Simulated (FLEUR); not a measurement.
# Mn moment in the antiferromagnetic ++−− state of B20 MnGe from a Landau energy expansion

## What is wanted

MnGe in space group P2₁3 is the chiral cubic B20 phase, a metallic magnet with a short-period helix. Models of its spin textures often give every Mn atom an arrow of fixed length and let only the directions vary. In an itinerant magnet the length also responds to the neighbours, and a fixed-length model then books part of the energy under the wrong heading.

A severe test is to turn half the moments over. The label ++−− gives the signs of the four Mn moments in the primitive cell. This is a collinear test state, not the observed helix. Two things are wanted: the Mn moment in this state, and a division of the energy into a part belonging to the atom and a part belonging to its surroundings.

## Model

For a magnetic order $X$, the energy per Mn atom relative to the unpolarised state is written as

$$E_X(m)=(a-j_X)m^2+bm^4 .$$

Three approximations enter here. One site moment $m$ describes the whole polarisation, the expansion stops at fourth order, and the coupling between sites is a sum of pair terms, collected in $j_X$. The coefficients $a$ and $b$ are on-site and do not depend on the order.

With $a_X=a-j_X<0$, minimisation gives

$$m_X^2=-\frac{a_X}{2b},\qquad E_X=-\frac{a_X^2}{4b}=-bm_X^4 .$$

Since $b$ is common to the ferromagnetic state F and the antiferromagnetic state A,

$$\frac{m_A}{m_F}=\left(\frac{E_A}{E_F}\right)^{1/4}.$$

The state lying further below the unpolarised one must have the larger moment.

The same expansion separates the energies. Near its minimum the antiferromagnetic curve is $E_A(m)=-bm_A^4+b(m^2-m_A^2)^2$. Reversing the spins at fixed $m_F$ therefore costs $(a_A-a_F)m_F^2$, which is purely intersite. Letting the size relax then returns $b(m_A^2-m_F^2)^2$.

| quantity | symbol | value | unit | origin |
| --- | --- | --- | --- | --- |
| energy of the ferromagnetic state less the unpolarised one, per Mn atom | $E_F$ | −170.4 | meV | computed [1] |
| the same for the antiferromagnetic state | $E_A$ | −71.11 | meV | computed [1] |
| Mn site moment, ferromagnetic state | $m_F$ | 2.076 | μB | computed [1] |

[1] Computed: FLEUR, PBEsol, smearing 0.05 eV, collinear, self-consistent; cells on matched meshes.

## Working

The ferromagnetic state fixes both of its coefficients:

$$b=-\frac{E_F}{m_F^4}=\frac{170.4}{2.076^4}=9.174\ \text{meV}/\mu_B^4,$$

$$a_F=\frac{2E_F}{m_F^2}=\frac{2\times(-170.4)}{2.076^2}=-79.08\ \text{meV}/\mu_B^2 .$$

The energy ratio gives the moment of the other state:

$$\frac{E_A}{E_F}=\frac{-71.11}{-170.4}=0.4173,$$

$$m_A=2.076\times0.4173^{1/4}=1.669\ \mu_B,$$

$$\delta m=1.669-2.076=-0.407\ \mu_B .$$

Its quadratic coefficient follows from the position of the minimum:

$$a_A=-2bm_A^2=-2\times9.174\times1.669^2=-51.11\ \text{meV}/\mu_B^2 .$$

The intersite cost at the rigid ferromagnetic moment is

$$\Delta E_{\text{rigid}}=\left[-51.11-(-79.08)\right]\times2.076^2=121\ \text{meV},$$

and the gain from relaxing the size is

$$E_{\text{relax}}=9.174\times(1.669^2-2.076^2)^2=21.3\ \text{meV}.$$

By construction, the cost less the gain equals the direct difference $E_A-E_F=99.29$ meV, apart from rounding; this checks the arithmetic, not the model. Compared with the energy of forming the ferromagnetic moment, the order energy is

$$\eta=\frac{|E_A-E_F|}{|E_F|}=\frac{99.29}{170.4}=0.58 .$$

This is not small, so the size of the moment cannot be taken as fixed in so large a change of order.

## How much belongs to the atom

The symmetry of the B20 cell locates $a$ itself. All pairs of different Mn sublattices are equivalent, so let each contribute $j_1$. In the ferromagnet an atom sees three parallel sublattices, and $j_F=3j_1$. In the ++−− state it sees one parallel and two antiparallel, and $j_A=-j_1$. Coupling within a sublattice is the same in both orders and is counted with $a$. Hence

$$a=\frac{a_F+3a_A}{4}.$$

The on-site coefficient thus lies between −79.08 and −51.11 meV/$\mu_B^2$, nearer the second value. It is negative, so within the model the Mn moment forms even when the couplings between sublattices cancel. They enlarge it in the ferromagnet and reduce it in the ++−− state. The sign of $a$ depends on the quartic form with $b>0$. If the quartic term were negative and a sixth-order term held the moment finite, a moment could form at positive $a$ as well.

| step | symbol | value | unit |
| --- | --- | --- | --- |
| quartic coefficient | $b$ | 9.174 | meV/μB⁴ |
| quadratic coefficient, ferromagnetic order | $a_F$ | −79.08 | meV/μB² |
| ratio of energies | $E_A/E_F$ | 0.4173 | – |
| predicted moment of the antiferromagnetic state | $m_A$ | 1.669 | μB |
| predicted change of the moment | $\delta m$ | −0.407 | μB |
| quadratic coefficient, antiferromagnetic order | $a_A$ | −51.11 | meV/μB² |
| energy difference at the rigid ferromagnetic moment | $\Delta E_{rigid}$ | 121 | meV |
| gain from relaxing the size | $E_{relax}$ | 21.3 | meV |
| order energy over formation energy, small for a localised moment | $\eta$ | 0.58 | – |

## Comparison with the self-consistent moment

The reference is the moment from the full PBEsol calculation of the ++−− state, taken in the same Mn sphere. The energy $E_A$ comes from the same level of theory, so the comparison tests the Landau form and not PBEsol against experiment.

| quantity | model | reference value | unit | model less reference |
| --- | --- | --- | --- | --- |
| Mn moment, antiferromagnetic state | 1.669 | 1.753 (a) | μB | −0.084 (−4.8 %) |
| change of the moment | −0.407 | −0.323 (a) | μB | −0.0840 |

(a) Full calculation: FLEUR, PBEsol, k mesh 6×6×6, smearing 0.05 eV, self-consistent moment in the same sphere.

The model gets the direction right and the moment 4.8 % too low. The change of the moment is a harder test, and there the model overshoots by about a quarter.

Only a large error in the energies could explain the miss. Because of the fourth root, closing the gap would need $E_A$ to be deeper by about 20 %, or some 15 meV per Mn. The energies used are free energies at a smearing of 0.05 eV. Taking them to zero smearing deepens both by similar fractions, so the predicted moment moves by far less than the miss. Matched meshes should cancel part of the mesh error, but no denser mesh was run to show how much remains.

A steeper energy wall has the right sign and size. If the quartic term is replaced by $cm^p$, minimisation gives $E_X=-(p/2-1)cm_X^p$, and the fourth root becomes a $p$-th root. With $p=6$ the predicted moment is about 1.8 $\mu_B$, just above the reference. A positive sixth-order term beside the quartic one could therefore account for the miss, but this does not say where such a term comes from. Saturation of the Mn atom is not the reason: its d shell is about half full and could carry a much larger moment. The wall may instead come from the bands of the ferromagnet, if one spin direction has few states left near the Fermi level. It would then belong to that order alone, and $b$ would not be common to both states. The densities of states that could show this are not examined here.

The energy curve may also have a more complicated shape. MnGe is known to change from a high-spin to a low-spin state under compression. Near such a change $E(m)$ can have a shoulder or a second minimum, which a single quartic term cannot describe. Both orders were started only from moments well above the final ones, so a separate low-spin solution was not looked for.

The ferromagnetic state also polarises the Ge atoms and the space between the spheres. As long as that polarisation grows in proportion to $m$, it only adds to $j_F$ and leaves the predicted ratio unchanged. Only its non-linear part could contribute to the miss.

To decide between these causes, one would compute the energy at several constrained Mn moments in both orders. If one curve with a sixth-order term fits both, apart from a term in $m^2$, a steep wall common to the two orders is supported. If the curves differ by more than that, the intersite energy is not a simple pair sum, and the division made here fails. A shoulder or a second minimum would point to the change of spin state.

For use in a model, the ++−− moment should be the self-consistent 1.753 $\mu_B$. The Landau estimate is good to about 5 % here. The division into 121 meV of intersite cost and 21.3 meV of relaxation is less certain than their difference, because it rests on the quartic form and on the same $b$ in both orders. All three energies also depend on the smearing, by more than their last digits. Absolute moments need a further caution: the cell was relaxed by DFT, and its volume may differ from the measured one by a few per cent. With a change of spin state possible under compression, the moment found at this one volume should not be carried over to a smaller cell.

Measured cost of this study's runs, whether or not they are used above (FLEUR, SCF, MnGe, 8 atoms, k-mesh 6×6×6), all on 4 MPI ranks of AMD EPYC 9R45 (Zen 5), shared host:

| level | runs | wall time |
| --- | --- | --- |
| PBEsol, LAPW, spin-polarised | 2 | 77 s to 6.7 min each |
| PBEsol, LAPW | 1 | 32 s |

[Starting structures of one or more of these runs were taken from the Materials Project.]
